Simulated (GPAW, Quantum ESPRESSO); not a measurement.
## O K-edge XANES of HfPbO3 (Pm-3m)

Aim: the O K edge of HfPbO3 (Pm-3m) by two routes, a Lanczos recursion (XSpectra) and a sum over empty bands (GPAW), to see which features are robust.

Program: Quantum ESPRESSO 7.5. Level of theory: core-hole supercells, plane-wave PAW LDA, without spin-orbit coupling (first program; GPAW 26.7.0 follows as the second). Results are calculated unless marked as measured.

### 1. Starting point

Symmetry: Pm-3m, No. 221, cubic system. Conventional cell: a = 4.155 Å, b = 4.155 Å, c = 4.155 Å, α = 90.00°, β = 90.00°, γ = 90.00°. Pb has 12 O at 2.94 Å nearest. Hf has 6 O at 2.08 Å nearest. Nearest to O lie 2 Hf at 2.08 Å. Farther neighbours and most contacts between anions are not listed.

As a file:

```cif
data_structure
_symmetry_space_group_name_H-M 'Pm-3m'
_symmetry_Int_Tables_number 221
_cell_length_a 4.1555
_cell_length_b 4.1555
_cell_length_c 4.1555
_cell_angle_alpha 90.000
_cell_angle_beta 90.000
_cell_angle_gamma 90.000
_cell_volume 71.76
loop_
_atom_site_label
_atom_site_type_symbol
_atom_site_symmetry_multiplicity
_atom_site_Wyckoff_symbol
_atom_site_fract_x
_atom_site_fract_y
_atom_site_fract_z
_atom_site_occupancy
Pb1 Pb 1 a 0.00000 0.00000 0.00000 1
Hf1 Hf 1 b 0.50000 0.50000 0.50000 1
O1 O 3 c 0.50000 0.50000 0.00000 1
```

### 2. Ground state of the crystal (Quantum ESPRESSO)

The ground state comes first: it tells whether the system has a gap, which decides how the excited electron is treated.

The PAW data sets are made with ld1.x, with reconstruction data.

The input, scf.in:

```
&control
   calculation='scf', prefix='x', pseudo_dir='../pp', outdir='tmp', tprnfor=.true.
/
&system
   ibrav=0, nat=5, ntyp=4, nbnd=27
   ecutwfc=50, ecutrho=360
   occupations='smearing', smearing='mv', degauss=0.015
/
&electrons
   conv_thr=5.0e-08, electron_maxstep=120
   mixing_beta=0.5
/
ATOMIC_SPECIES
Pb 1.0 Pb.lda-dn-kjpaw.UPF
Hf 1.0 Hf.lda-spn-kjpaw.UPF
O3 1.0 O.lda-n-kjpaw.UPF
O 1.0 O.lda-n-kjpaw.UPF
CELL_PARAMETERS angstrom
  4.15548100 0.00000000 0.00000000
  0.00000000 4.15548100 0.00000000
  0.00000000 0.00000000 4.15548100
ATOMIC_POSITIONS crystal
Pb   0.00000000 0.00000000 0.00000000
Hf   0.50000000 0.50000000 0.50000000
O3   0.50000000 0.50000000 0.00000000
O    0.50000000 0.00000000 0.50000000
O    0.00000000 0.50000000 0.50000000
K_POINTS automatic
7 7 7 0 0 0
```

Launch:

```sh
$ OMP_NUM_THREADS=1 mpirun --oversubscribe --bind-to none -np 4 pw.x -nk 4 -in scf.in > scf.out
```

The program printed:

```text
     [... banner and references ...]
using ibrav=0 with symmetry is DISCOURAGED, use correct ibrav instead

     G-vector sticks info
     --------------------

     Using Slab Decomposition

     bravais-lattice index     =            0
     lattice parameter (alat)  =       7.8527  a.u.
     unit-cell volume          =     484.2398 (a.u.)^3
     number of atoms/cell      =            5
     number of atomic types    =            4
     number of electrons       =        44.00
     number of Kohn-Sham states=           27
     kinetic-energy cutoff     =      50.0000  Ry
     charge density cutoff     =     360.0000  Ry
     scf convergence threshold =      5.0E-08
     mixing beta               =       0.5000
     number of iterations used =            8  plain     mixing
     Exchange-correlation= SLA  PZ   NOGX NOGC
                           (   1   1   0   0   0   0   0)

     celldm(1)=   7.852721  celldm(2)=   0.000000  celldm(3)=   0.000000
     celldm(4)=   0.000000  celldm(5)=   0.000000  celldm(6)=   0.000000

     crystal axes: (cart. coord. in units of alat)
               a(1) = (   1.000000   0.000000   0.000000 )
               a(2) = (   0.000000   1.000000   0.000000 )
               a(3) = (   0.000000   0.000000   1.000000 )

     reciprocal axes: (cart. coord. in units 2 pi/alat)
               b(1) = (  1.000000  0.000000  0.000000 )
               b(2) = (  0.000000  1.000000  0.000000 )
               b(3) = (  0.000000  0.000000  1.000000 )

     PseudoPot. #1 for Pb:     Pseudo is Projector augmented-wave + core cor, Zval = 14.0

     PseudoPot. #2 for Hf:     Pseudo is Projector augmented-wave + core cor, Zval = 12.0

     ../pp/O.lda-n-kjpaw.UPF
     Pseudo is Projector augmented-wave + core cor, Zval =  6.0
     Shape of augmentation charge: PSQ
     Using radial grid of 1095 points,  4 beta functions with:
                l(1) =   0
                l(2) =   0
                l(3) =   1
                l(4) =   1
     Q(r) pseudized with 0 coefficients

     ../pp/O.lda-n-kjpaw.UPF
     Pseudo is Projector augmented-wave + core cor, Zval =  6.0
     Shape of augmentation charge: PSQ
     Using radial grid of 1095 points,  4 beta functions with:
                l(1) =   0
                l(2) =   0
                l(3) =   1
                l(4) =   1
     Q(r) pseudized with 0 coefficients

     atomic species   valence    mass     pseudopotential
     Pb               14.00     1.00000     Pb( 1.00)
     Hf               12.00     1.00000     Hf( 1.00)
     O3                6.00     1.00000     O ( 1.00)
     O                 6.00     1.00000     O ( 1.00)

     16 Sym. Ops., with inversion, found

   Cartesian axes

     site n.     atom                  positions (alat units)
         1        Pb     tau(   1) = (   0.0000000   0.0000000   0.0000000  )
         2        Hf     tau(   2) = (   0.5000000   0.5000000   0.5000000  )
         3        O3     tau(   3) = (   0.5000000   0.5000000   0.0000000  )
         4        O      tau(   4) = (   0.5000000   0.0000000   0.5000000  )
         5        O      tau(   5) = (   0.0000000   0.5000000   0.5000000  )

     number of k points=    40  Marzari-Vanderbilt smearing, width (Ry)=  0.0150
                       cart. coord. in units 2pi/alat
        k(    1) = (   0.0000000   0.0000000   0.0000000), wk =   0.0058309
        k(    2) = (   0.0000000   0.0000000   0.1428571), wk =   0.0116618
        k(    3) = (   0.0000000   0.0000000   0.2857143), wk =   0.0116618
        k(    4) = (   0.0000000   0.0000000   0.4285714), wk =   0.0116618
        k(    5) = (   0.0000000   0.1428571   0.1428571), wk =   0.0466472
[...]
k(   38) = (   0.4285714   0.4285714   0.1428571), wk =   0.0466472
        k(   39) = (   0.2857143   0.4285714   0.2857143), wk =   0.0932945
        k(   40) = (   0.4285714   0.4285714   0.2857143), wk =   0.0466472

[...]
total energy              =   -1649.17767636 Ry
     estimated scf accuracy    <       0.03644385 Ry

     iteration #  4     ecut=    50.00 Ry     beta= 0.50
     Davidson diagonalization with overlap
     ethr =  8.28E-05,  avg # of iterations =  7.4

     WARNING: integrated charge=    44.00003458, expected=    44.00000000

     total energy              =   -1649.20749822 Ry
     estimated scf accuracy    <       0.04944686 Ry

     iteration #  5     ecut=    50.00 Ry     beta= 0.50
     Davidson diagonalization with overlap
     ethr =  8.28E-05,  avg # of iterations =  1.2

     WARNING: integrated charge=    44.00003254, expected=    44.00000000

     total energy              =   -1649.20648358 Ry
     estimated scf accuracy    <       0.01033318 Ry

[...]
WARNING: integrated charge=    44.00001898, expected=    44.00000000

[...]
WARNING: integrated charge=    44.00001298, expected=    44.00000000

[...]
total energy              =   -1649.21135924 Ry
[...]
iteration # 12     ecut=    50.00 Ry     beta= 0.50
     Davidson diagonalization with overlap
     ethr =  1.60E-09,  avg # of iterations =  5.4

     total energy              =   -1649.21136000 Ry
     estimated scf accuracy    <       0.00000028 Ry

     iteration # 13     ecut=    50.00 Ry     beta= 0.50
     Davidson diagonalization with overlap
     ethr =  6.31E-10,  avg # of iterations =  2.5

     total energy              =   -1649.21135999 Ry
     estimated scf accuracy    <       0.00000008 Ry

     iteration # 14     ecut=    50.00 Ry     beta= 0.50
     Davidson diagonalization with overlap
     ethr =  1.76E-10,  avg # of iterations =  5.3

     End of self-consistent calculation

          k = 0.0000 0.0000 0.0000 (  2945 PWs)   bands (ev):

   -50.5713 -19.3434 -19.3434 -19.3434  -7.5125  -6.8539  -6.8539  -6.3107
    -6.3107  -6.3107  -6.0953  -6.0953   2.9804   6.5645   6.5645   6.5645
     8.2542   8.2542   8.2542   8.7050   8.7050   8.7050  13.3756  13.3756
    13.3756  15.5972  15.5972

          k = 0.0000 0.0000 0.1429 (  2893 PWs)   bands (ev):

   -50.5711 -19.3687 -19.3424 -19.3424  -7.4219  -6.8211  -6.7815  -6.3145
    -6.3145  -6.3102  -6.1298  -6.0702   2.7968   6.6025   6.6025   6.6541
[...]
13.7498  14.5793  15.5267

          k = 0.0000 0.0000 0.2857 (  2890 PWs)   bands (ev):

[...]
14.3224  14.3224  15.6492

          k = 0.0000 0.0000 0.4286 (  2882 PWs)   bands (ev):

[...]
14.3736  14.3736  16.2353

          k = 0.0000 0.1429 0.1429 (  2895 PWs)   bands (ev):

[...]
13.8516  14.5909  14.8795

[...]
k = 0.4286 0.4286 0.1429 (  2878 PWs)   bands (ev):

[...]
14.0932  15.8117  15.8222

          k = 0.2857 0.4286 0.2857 (  2903 PWs)   bands (ev):

[...]
14.8079  15.7793  16.4364

          k = 0.4286 0.4286 0.2857 (  2902 PWs)   bands (ev):

   -50.5696 -19.4616 -19.4615 -19.4161  -6.7493  -6.5357  -6.5288  -6.3027
    -6.2853  -5.8288  -5.7021  -5.6877   2.4106   5.1180   5.1827   5.2335
     5.5684   6.2722   6.3218   8.8488   8.8501   9.1818  13.6585  14.1959
    14.6478  16.3602  16.3778

     the Fermi energy is    10.5899 ev

!    total energy              =   -1649.21136002 Ry
     total all-electron energy =    -72330.093216 Ry
     estimated scf accuracy    <       0.00000002 Ry
     smearing contrib. (-TS)   =       0.00000000 Ry
     internal energy E=F+TS    =   -1649.21136002 Ry

     The total energy is F=E-TS. E is the sum of the following terms:
     one-electron contribution =     -60.44061912 Ry
     hartree contribution      =      63.09733746 Ry
     xc contribution           =     -95.42258413 Ry
     ewald contribution        =    -254.86936485 Ry
     one-center paw contrib.   =   -1301.57612938 Ry

     convergence has been achieved in  14 iterations

     Forces acting on atoms (cartesian axes, Ry/au):

     atom    1 type  1   force =     0.00000000    0.00000000    0.00000000
     atom    2 type  2   force =     0.00000000    0.00000000    0.00000000
     atom    3 type  3   force =     0.00000000    0.00000000    0.00000000
     atom    4 type  4   force =     0.00000000    0.00000000    0.00000000
     atom    5 type  4   force =     0.00000000    0.00000000    0.00000000

     Total force =     0.000000     Total SCF correction =     0.000000

     XML data file, charge density, pseudopotentials, collected wavefunctions

=------------------------------------------------------------------------------=
   JOB DONE.
=------------------------------------------------------------------------------=
```

The job ended after 26 s (4 MPI ranks of Arm Neoverse V1, shared host; peak memory 0.14 GiB; 1.7 min of CPU time).

Absorbing atoms carry a label of their own (element plus a letter or digit), as the spectrum program needs them as separate species.

The mesh shows a gap of 2.58 eV, so the hole is first treated in a charged cell, without the excited electron.

### 3. Spectrum without a core hole, O atom 3 (Quantum ESPRESSO)

Without a hole the spectrum is the empty density of states of the right symmetry on the absorber, weighted by matrix elements. It needs only the small cell and serves as the baseline.

The absorber has 2 Hf at 2.08 Å (linear, site symmetry 4/mmm).

The input, xspectra.in:

```
&input_xspectra
   calculation='xanes_dipole', edge='K'
   prefix='x', outdir='tmp', xiabs=3, xe0=10.4823
   xonly_plot=.false., x_save_file='xanes.sav'
   xniter=3000, xcheck_conv=20, xerror=0.005
   xcoordcrys=.false., xepsilon(1)=1, xepsilon(2)=0, xepsilon(3)=0
/
&plot
   xnepoint=413, xemin=-10, xemax=45, terminator=.true., cut_occ_states=.true.
   xgamma=0.4
/
&pseudos
   filecore='../O.wfc'
/
&cut_occ
   cut_desmooth=0.1, cut_stepl=0.05, cut_stepu=0.05, cut_ierror=1e-5
/
6 6 6 0 0 0
```

Launch:

```sh
$ OMP_NUM_THREADS=1 mpirun --oversubscribe --bind-to none -np 4 xspectra.x -nk 4 -in xspectra.in > xspectra.out
```

The program printed:

```text
     [... banner and references ...]
Reading input_file

     calculation: xanes_dipole

     xepsilon  [cartesian coordinates]:   1.000000   0.000000   0.000000

     xonly_plot: FALSE
        => complete calculation: Lanczos + spectrum plot

     filecore (core-wavefunction file): ../O.wfc

     main plot parameters:
        cut_occ_states: TRUE
        gamma_mode:  constant
        -> using xgamma [eV]:  0.40
        xemin [eV]: -10.00
        xemax [eV]:  45.00
        xnepoint:  413
        xe0 [eV]:  10.482300 (energy zero read in input file)

[...]
Results of STEP 1 successfully written in x_save_file
     x_save_file name:
     ->  xanes.sav
     x_save_file version:  2

     ... End STEP 1 ...

     ... Begin STEP 2 ...

     The spectrum is calculated using the following parameters:
        xe0 [eV]:   10.4823
        the occupied states are elimintate from the spectrum
        xemin [eV]: -10.00
        xemax [eV]:  45.00
        xnepoint:  413
        constant broadening parameter [eV]:    0.400
        Core level energy [eV]:  -543.1
         (from electron binding energy of neutral atoms in X-ray data booklet)

     Cross-section successfully written in xanes.dat

     ... End STEP 2 ...

                                END JOB XSpectra
```

Elapsed: 65 s, on 4 MPI ranks; peak memory 0.11 GiB; 4.3 min of CPU time.

The O K spectrum, O atom 3, no core hole (energy from the lowest empty level; intensity scaled to a mean of 1 over the first 20 eV; the points at xe0, where the cut of filled states can leave a spike, are interpolated):

```csv
E (eV),intensity
-2.0,0.05
-1.4,0.07
-0.8,0.10
-0.2,0.16
0.4,0.35
1.0,0.65
1.6,1.09
2.2,1.85
2.8,2.01
3.4,1.34
4.0,1.33
4.6,1.17
5.2,0.72
5.8,0.35
6.4,0.30
7.0,0.39
7.6,0.55
8.2,0.69
8.8,0.91
9.4,1.58
10.0,1.98
10.6,2.19
11.2,1.89
11.8,1.26
12.4,0.95
13.0,0.76
13.6,0.55
14.2,0.58
14.8,0.70
15.4,0.86
16.0,1.10
16.6,1.31
17.2,1.11
17.8,0.99
18.4,0.70
19.0,0.67
19.6,0.39
20.2,0.34
20.8,0.33
21.4,0.41
22.0,0.33
22.6,0.27
23.2,0.32
23.8,0.43
24.4,0.50
25.0,0.51
25.6,0.45
26.2,0.47
26.8,0.45
27.4,0.46
28.0,0.52
28.6,0.65
29.2,0.67
29.8,0.71
30.4,1.00
31.0,1.19
31.6,1.32
```

Main maxima below 24 eV (height): 2.6 eV (2.10), 3.8 eV (1.39), 9.8 eV (2.00), 10.7 eV (2.26), 16.7 eV (1.31) and 21.5 eV (0.42). A K edge sees empty p states; the first features are O p mixed into the empty d states of the Hf neighbours, and the broad ones above probably into the cations' higher empty bands.

### 4. Another broadening

The final state's lifetime shortens with energy, so measured features broaden above the edge; the saved Lanczos coefficients are redrawn with a width that grows.

The input, xspectra_plot.in:

```
&input_xspectra
   calculation='xanes_dipole', edge='K'
   prefix='x', outdir='tmp', xiabs=3, xe0=10.4823
   xonly_plot=.true., x_save_file='xanes.sav'
   xniter=3000, xcheck_conv=20, xerror=0.005
   xcoordcrys=.false., xepsilon(1)=1, xepsilon(2)=0, xepsilon(3)=0
/
&plot
   xnepoint=413, xemin=-10, xemax=45, terminator=.true., cut_occ_states=.true.
   gamma_mode='variable', gamma_energy(1)=4, gamma_energy(2)=25, gamma_value(1)=0.3, gamma_value(2)=2.5
/
&pseudos
   filecore='../O.wfc'
/
&cut_occ
   cut_desmooth=0.1, cut_stepl=0.05, cut_stepu=0.05, cut_ierror=1e-5
/
6 6 6 0 0 0
```

Launch:

```sh
$ OMP_NUM_THREADS=1 xspectra.x -in xspectra_plot.in > xspectra_plot.out
```

The program printed:

```text
     [... banner and references ...]
Reading input_file
     -------------------------------------------------------------------------

     calculation: xanes_dipole

     xonly_plot: TRUE
        => only the spectrum plot

     main plot parameters:
        cut_occ_states: TRUE
        gamma_mode:  variable
        -> first, constant up to point ( 4.00, 0.30) [eV]
        -> then, linear up to point (25.00, 2.50) [eV]
        -> finally, constant up to xemax
        xemin [eV]: -10.00
        xemax [eV]:  45.00
        xnepoint:  413
[...]
xemin [eV]: -10.00
        xemax [eV]:  45.00
        xnepoint:  413
        energy-dependent broadening parameter:
         -> first, constant up to point ( 4.00, 0.30) [eV]
         -> then, linear up to point (25.00, 2.50) [eV]
         -> finally, constant up to xemax
        Core level energy [eV]:  -543.1
         (from electron binding energy of neutral atoms in X-ray data booklet)

     Cross-section successfully written in xanes.dat

     -------------------------------------------------------------------------
                                END JOB XSpectra
     -------------------------------------------------------------------------
[key lines of the parts left out:]
Fermi level [eV]:   9.1910
```

Wall time 4.9 s (1 MPI rank); peak memory 0.05 GiB.

With a Lorentzian half width 0.3 eV up to 4 eV, rising linearly to 2.5 eV at 25 eV (counted from xe0, 1.3 eV below the zero used here), the maxima are 2.6 eV (2.39), 3.8 eV (1.43), 10.5 eV (1.63) and 16.3 eV (0.93).

### 5. Reference energy of the supercell (Quantum ESPRESSO)

The photon energy needs a difference of total energies, so the cell and mesh of the coming hole run are first run without a hole.

The input, scf.in:

```
&control
   calculation='scf', prefix='x', pseudo_dir='../pp', outdir='tmp', tprnfor=.true.
/
&system
   ibrav=0, nat=10, ntyp=3, nbnd=48
   ecutwfc=50, ecutrho=360
   occupations='fixed'
/
&electrons
   conv_thr=1.0e-07, electron_maxstep=120
   mixing_beta=0.5
/
ATOMIC_SPECIES
Pb 1.0 Pb.lda-dn-kjpaw.UPF
Hf 1.0 Hf.lda-spn-kjpaw.UPF
O 1.0 O.lda-n-kjpaw.UPF
CELL_PARAMETERS angstrom
  4.15548100 0.00000000 4.15548100
  0.00000000 4.15548100 4.15548100
  -4.15548100 0.00000000 4.15548100
ATOMIC_POSITIONS crystal
Pb   0.00000000 0.00000000 0.00000000
Pb   0.50000000 0.00000000 0.50000000
Hf   0.25000000 0.50000000 0.75000000
Hf   0.75000000 0.50000000 0.25000000
O    0.00000000 0.50000000 0.50000000
O    0.50000000 0.50000000 0.00000000
O    0.50000000 0.00000000 0.00000000
O    0.00000000 0.00000000 0.50000000
O    0.00000000 0.50000000 0.00000000
O    0.50000000 0.50000000 0.50000000
K_POINTS automatic
4 4 4 0 0 0
```

Launch:

```sh
$ OMP_NUM_THREADS=1 mpirun --oversubscribe --bind-to none -np 4 pw.x -nk 4 -in scf.in > scf.out
```

The program printed:

```text
     [... banner and references ...]
[banner, memory and clock lines left out]
Found identity + ( -0.5000  0.0000 -0.5000) symmetry
     This is a supercell, fractional translations are disabled
     using ibrav=0 with symmetry is DISCOURAGED, use correct ibrav instead

     G-vector sticks info

     bravais-lattice index     =            0
     lattice parameter (alat)  =      11.1054  a.u.
     unit-cell volume          =     968.4796 (a.u.)^3
     number of atoms/cell      =           10
[...]
Forces acting on atoms (cartesian axes, Ry/au):

     atom    1 type  1   force =     0.00000000    0.00000000    0.00000000
     atom    2 type  1   force =    -0.00000000    0.00000000   -0.00000000
     atom    3 type  2   force =    -0.00000000    0.00000000    0.00000000
[...]
atom    9 type  3   force =    -0.00000000   -0.00000000    0.00000000
     atom   10 type  3   force =    -0.00000000   -0.00000000    0.00000000

     Total force =     0.000000     Total SCF correction =     0.000000

     XML data file, charge density, pseudopotentials, collected wavefunctions
[key lines of the parts left out:]
!    total energy              =   -3298.42239694 Ry
convergence has been achieved in  16 iterations
```

Run time: 41 s. Hardware: 4 MPI ranks; peak memory 0.23 GiB; 2.7 min of CPU time.

Reference energy: -1968202.099 eV with the cores included.

(Part 1 of 4 ends here.)

[Banner, clock and machine lines of the logs are left out without a mark of their own.]

[Logs are printed without paths, hosts, clocks, repeated set-up lines and the standing remarks that a program may print on its own settings, such as how far it seeks lower states.]

[Hosts, paths, dates, database ids (printed as entryN), source tags and the programs' standing remarks are cut or masked in the printed files.]

[Lists of maxima count a maximum above −3 eV only where it reaches 4 % of the highest in the window and stands out from its surroundings by 2 % of it (1.5 % where it reaches 55 %); shoulders and weaker maxima are passed over, and of the rest the first, up to two pre-edge ones and the few strongest are named.]
